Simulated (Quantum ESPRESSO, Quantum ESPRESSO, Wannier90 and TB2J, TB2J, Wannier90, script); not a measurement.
**NaNiO2: a test of exchange couplings that could not be completed**

Aim: exchange couplings of NaNiO2 from a Wannier model, and a test of them on the energies of other orders.

Calculated with Quantum ESPRESSO, Wannier90 and TB2J; PBE with U = 6 eV on Ni, plane waves, collinear spins.

Most raw output is cut from this account.

**1. Starting point**

The structure is monoclinic, space group C2/m (No. 12). The conventional cell has a = 5.330 Å, b = 2.860 Å, c = 5.590 Å, α = 90.00°, β = 110.50°, γ = 90.00°. Na has 6 O at 2.29 to 2.34 Å nearest. Ni has 6 O at 1.95 to 2.17 Å nearest. Nearest to O lie 3 Ni at 1.95 to 2.17 Å and 3 Na at 2.29 to 2.34 Å. Farther neighbours and most contacts between anions are not listed.

As a file:

```cif
data_structure
_symmetry_space_group_name_H-M 'P 1'
_symmetry_Int_Tables_number 1
_cell_length_a 3.0244
_cell_length_b 3.0244
_cell_length_c 5.5900
_cell_angle_alpha 107.974
_cell_angle_beta 107.974
_cell_angle_gamma 56.435
_cell_volume 39.91
loop_
_atom_site_label
_atom_site_type_symbol
_atom_site_fract_x
_atom_site_fract_y
_atom_site_fract_z
_atom_site_occupancy
Na1 Na 0.50000 0.50000 0.50000 1
Ni2 Ni 0.00000 0.00000 0.00000 1
O3 O 0.27800 0.27800 0.79500 1
O4 O 0.72200 0.72200 0.20500 1
```

The cell is taken from the Crystallography Open Database. 

**2. The magnetic state**

Isotropic couplings come from the two spin channels of a collinear state, so this run has no spin–orbit coupling. It also sets the energy scale for the windows.

Starting order: parallel moments.

Contents of scf.in:

```
&control
  calculation = 'scf', prefix = 'w', outdir = './tmp', pseudo_dir = './pseudo'
/
&system
  ibrav = 0, nat = 4, ntyp = 3
  ecutwfc = 100
  occupations = 'smearing', smearing = 'fd', degauss = 0.003675
  nbnd = 25
  nspin = 2
  starting_magnetization(2) = 0.167
/
&electrons
  conv_thr = 1e-09, mixing_beta = 0.4, mixing_mode = 'plain', electron_maxstep = 100
/
CELL_PARAMETERS angstrom
 2.66500000 -1.43000000 0.00000000
 2.66500000 1.43000000 0.00000000
 -1.95765926 0.00000000 5.23599754
ATOMIC_SPECIES
 Na 1.0 Na.upf
 Ni 1.0 Ni.upf
 O 1.0 O.upf
ATOMIC_POSITIONS crystal
 Na 0.50000000 0.50000000 0.50000000
 Ni 0.00000000 0.00000000 0.00000000
 O 0.27800000 0.27800000 0.79500000
 O 0.72200000 0.72200000 0.20500000
K_POINTS automatic
 6 6 3 0 0 0
HUBBARD ortho-atomic
 U Ni-3d 6.0
```

Launch:

```sh
OMP_NUM_THREADS=1 mpirun -n 4 pw.x -nk 4 -in scf.in > scf.out
```

Wall time 59 s (4 MPI ranks of Arm Neoverse V1, shared host).

Read from the output:

| Item | Value |
| --- | --- |
| Fermi energy | 8.929 eV |
| magnetization | 1 μB |
| absolute magnetization | 1.69 μB |

Spin moment in the sphere by atom:

```csv
atom,spin moment in the sphere (μB)
Na1,0.00
Ni2,1.25
O3,-0.14
O4,-0.14
```

The run ends ferromagnetic, in the typed pattern.

**3. States on the Wannier mesh**

This interface needs every point of a uniform mesh, without symmetry, and many empty states for the outer window.

Contents of nscf.in:

```
&control
  calculation = 'nscf', prefix = 'w', outdir = './tmp', pseudo_dir = './pseudo', verbosity = 'low'
/
&system
  ibrav = 0, nat = 4, ntyp = 3
  ecutwfc = 100
  occupations = 'smearing', smearing = 'fd', degauss = 0.003675
  nbnd = 31
  nspin = 2
  starting_magnetization(2) = 0.167
  nosym = .true., noinv = .true.
/
&electrons
  conv_thr = 1e-09, mixing_beta = 0.4, mixing_mode = 'plain', electron_maxstep = 100, diago_full_acc = .true.
/
CELL_PARAMETERS angstrom
 2.66500000 -1.43000000 0.00000000
 2.66500000 1.43000000 0.00000000
 -1.95765926 0.00000000 5.23599754
ATOMIC_SPECIES
 Na 1.0 Na.upf
 Ni 1.0 Ni.upf
 O 1.0 O.upf
ATOMIC_POSITIONS crystal
 Na 0.50000000 0.50000000 0.50000000
 Ni 0.00000000 0.00000000 0.00000000
 O 0.27800000 0.27800000 0.79500000
 O 0.72200000 0.72200000 0.20500000
K_POINTS crystal
108
 0.0000000000 0.0000000000 0.0000000000 0.00925926
 0.0000000000 0.0000000000 0.3333333333 0.00925926
 0.0000000000 0.0000000000 0.6666666667 0.00925926
 ... (the rest of the uniform mesh)
HUBBARD ortho-atomic
 U Ni-3d 6.0
```

Launch:

```sh
OMP_NUM_THREADS=1 mpirun -n 4 pw.x -nk 4 -in nscf.in > nscf.out
```

Elapsed: 78 s, on 4 MPI ranks.

**4. The interface to Wannier90, spin up**

Overlaps and projections are written for Wannier90; the same call with spin_component = 'down' serves the other channel.

Contents of pw2wan.in:

```
&inputpp
  outdir = './tmp', prefix = 'w', seedname = 'w_up'
  write_mmn = .true., write_amn = .true., spin_component = 'up'
/
```

Launch:

```sh
OMP_NUM_THREADS=1 mpirun -n 4 pw2wannier90.x -in pw2wan.in > pw2wannier90_up.out
```

Elapsed: 25 s, on 4 MPI ranks.

**5. Wannier90, spin up**

The subspace is chosen for smoothness across the zone with the frozen states kept; with no localisation steps the functions are the projections of the trial orbitals on that subspace.

Contents of w_up.win:

```
num_wann = 14
num_bands = 23
exclude_bands = 1-8
dis_win_max = 27.92
dis_froz_max = 11.93
dis_num_iter = 200
dis_conv_tol = 1e-7
dis_mix_ratio = 0.8
num_iter = 0
conv_tol = 1e-6
conv_window = 4
num_print_cycles = 50
guiding_centres = true
write_hr = true
write_xyz = true
begin projections
f=0.000000,0.000000,0.000000:s;d
f=0.278000,0.278000,0.795000:s;p
f=0.722000,0.722000,0.205000:s;p
end projections
begin unit_cell_cart
ang
 2.66500000 -1.43000000 0.00000000
 2.66500000 1.43000000 0.00000000
 -1.95765926 0.00000000 5.23599754
end unit_cell_cart
begin atoms_frac
Na 0.50000000 0.50000000 0.50000000
Ni 0.00000000 0.00000000 0.00000000
O 0.27800000 0.27800000 0.79500000
O 0.72200000 0.72200000 0.20500000
end atoms_frac
mp_grid = 6 6 3
begin kpoints
 0.0000000000 0.0000000000 0.0000000000
 0.0000000000 0.0000000000 0.3333333333
 0.0000000000 0.0000000000 0.6666666667
 ... (the rest of the uniform mesh)
end kpoints
```

Launch:

```sh
OMP_NUM_THREADS=1 mpirun -n 4 wannier90.x w_up > wannier90_up.out
```

This step gave:

* gauge-invariant spread: 7.372 Å²
* diagonal spread: 0.002598 Å²
* off-diagonal spread: 2.474 Å²
* total spread: 9.848 Å²

Interpolated by postw90 (geninterp) along a path through the zone, the model misses the run's bands near the Fermi energy by 1.3 meV r.m.s. (6.5 meV at most).

**6. Wannier90, spin down**

w_dn.win is the same file as w_up.win; the overlaps are those of the other spin channel.

Launch:

```sh
OMP_NUM_THREADS=1 mpirun -n 4 wannier90.x w_dn > wannier90_dn.out
```

This step gave:

```yaml
gauge_invariant_spread: 7.451 Å²
diagonal_spread: 0.002606 Å²
off_diagonal_spread: 2.442 Å²
total_spread: 9.895 Å²
```

Interpolated by postw90 (geninterp) along a path through the zone, the model misses the run's bands near the Fermi energy by 2.3 meV r.m.s. (5.8 meV at most).

**7. Couplings by TB2J**

Launch:

```sh
OMP_NUM_THREADS=1 wann2J.py --posfile POSCAR --efermi 8.9287 --kmesh 9 9 5 --elements Ni --prefix_up w_up --prefix_down w_dn --emin -19.6 --nz 60 --rcut 8 --np 1 --output_path TB2J_results > tb2j.out
```

The first shells as TB2J gives them (meV; mean, least and largest), not tested:

```csv
pair,distance (Å),pairs,mean,least,largest
Ni-Ni,2.860,2,-0.174,-0.174,-0.174
Ni-Ni,3.024,4,0.821,0.821,0.821
Ni-Ni,5.050,4,0.0262,0.0262,0.0262
Ni-Ni,5.330,2,-0.0126,-0.0126,-0.0126
Ni-Ni,5.474,4,0.0206,0.0206,0.0206
```

**8. Order ferro +**

Contents of order.in:

```
&control
  calculation = 'scf', prefix = 'w', outdir = './tmp', pseudo_dir = './pseudo'
/
&system
  ibrav = 0, nat = 4, ntyp = 3
  ecutwfc = 100
  occupations = 'smearing', smearing = 'fd', degauss = 0.003675
  nspin = 2
  starting_magnetization(2) = 0.167
/
&electrons
  conv_thr = 1e-07, mixing_beta = 0.25, mixing_mode = 'local-TF', electron_maxstep = 100
/
CELL_PARAMETERS angstrom
 2.66500000 -1.43000000 0.00000000
 2.66500000 1.43000000 0.00000000
 -1.95765926 0.00000000 5.23599754
ATOMIC_SPECIES
 Na 1.0 Na.upf
 Ni 1.0 Ni.upf
 O 1.0 O.upf
ATOMIC_POSITIONS crystal
 Na 0.50000000 0.50000000 0.50000000
 Ni 0.00000000 0.00000000 0.00000000
 O 0.27800000 0.27800000 0.79500000
 O 0.72200000 0.72200000 0.20500000
K_POINTS automatic
 12 12 6 0 0 0
HUBBARD ortho-atomic
 U Ni-3d 6.0
```

Launch:

```sh
OMP_NUM_THREADS=1 mpirun -n 4 pw.x -nk 4 -in order.in > order.out
```

It took 6.2 min on 4 MPI ranks; 25 min of CPU time.

The run ends ferromagnetic, with a largest moment of 1.25 μB and 0.000 eV an atom from the first run.

**9. Order antiferro q=(1/2,1/2,1/2) +−**

Contents of order.in:

```
&control
  calculation = 'scf', prefix = 'w', outdir = './tmp', pseudo_dir = './pseudo'
/
&system
  ibrav = 0, nat = 8, ntyp = 4
  ecutwfc = 100
  occupations = 'smearing', smearing = 'fd', degauss = 0.003675
  nspin = 2
  starting_magnetization(2) = 0.167
  starting_magnetization(3) = -0.167
/
&electrons
  conv_thr = 1e-07, mixing_beta = 0.25, mixing_mode = 'local-TF', electron_maxstep = 100
/
CELL_PARAMETERS angstrom
 5.33000000 -2.86000000 0.00000000
 5.33000000 0.00000000 0.00000000
 0.70734074 -1.43000000 5.23599754
ATOMIC_SPECIES
 Na 1.0 Na.upf
 Ni1 1.0 Ni.upf
 Ni2 1.0 Ni.upf
 O 1.0 O.upf
ATOMIC_POSITIONS crystal
 Na 0.75000000 0.50000000 0.50000000
 Na 0.25000000 0.50000000 0.50000000
 Ni1 0.00000000 0.00000000 0.00000000
 Ni2 0.50000000 0.00000000 0.00000000
 O 0.60250000 0.27800000 0.79500000
 O 0.10250000 0.27800000 0.79500000
 O 0.89750000 0.72200000 0.20500000
 O 0.39750000 0.72200000 0.20500000
K_POINTS automatic
 12 12 12 0 0 0
HUBBARD ortho-atomic
 U Ni1-3d 6.0
 U Ni2-3d 6.0
```

Elapsed: 48 min, on 4 MPI ranks.

The run was cut off at its time limit.

**10. Order antiferro q=(1/2,1/2,0) +−**

order.in: that of step 9 with these lines changed.

```diff
@@ -17,3 +17,3 @@
  5.33000000 0.00000000 0.00000000
- 0.70734074 -1.43000000 5.23599754
+ -1.95765926 0.00000000 5.23599754
 ATOMIC_SPECIES
@@ -24,12 +24,12 @@
 ATOMIC_POSITIONS crystal
- Na 0.75000000 0.50000000 0.50000000
- Na 0.25000000 0.50000000 0.50000000
+ Na 0.00000000 0.50000000 0.50000000
+ Na 0.50000000 0.50000000 0.50000000
  Ni1 0.00000000 0.00000000 0.00000000
  Ni2 0.50000000 0.00000000 0.00000000
- O 0.60250000 0.27800000 0.79500000
- O 0.10250000 0.27800000 0.79500000
- O 0.89750000 0.72200000 0.20500000
- O 0.39750000 0.72200000 0.20500000
+ O 0.00000000 0.27800000 0.79500000
+ O 0.50000000 0.27800000 0.79500000
+ O 0.00000000 0.72200000 0.20500000
+ O 0.50000000 0.72200000 0.20500000
 K_POINTS automatic
- 12 12 12 0 0 0
+ 12 12 6 0 0 0
 HUBBARD ortho-atomic
```

Wall time 29 min (4 MPI ranks).

The run was cut off at its time limit.

**11. Results**

```
test of the couplings : not completed
```

**Reading.** Fewer than two orders converged with their typed signs and full moments, so there is no difference of energies to predict.

[Logs and program files are shortened in this print: banners, set-up blocks, solver, clock and traceback lines can be left out without a mark of their own.]

[Logs are printed without paths, hosts, clocks, repeated set-up lines and the standing remarks that a program may print on its own settings, such as how far it seeks lower states.]

[Hosts, paths, dates, database ids (printed as entryN), source tags and the programs' standing remarks are cut or masked in the printed files.]

[Where a cell is said to come from a database of computed structures, the database is the Materials Project.]

[Lattice constants of own cells that a recipe calls measured were typed without a cited source.]

[This study's Quantum ESPRESSO runs used version 7.5.]
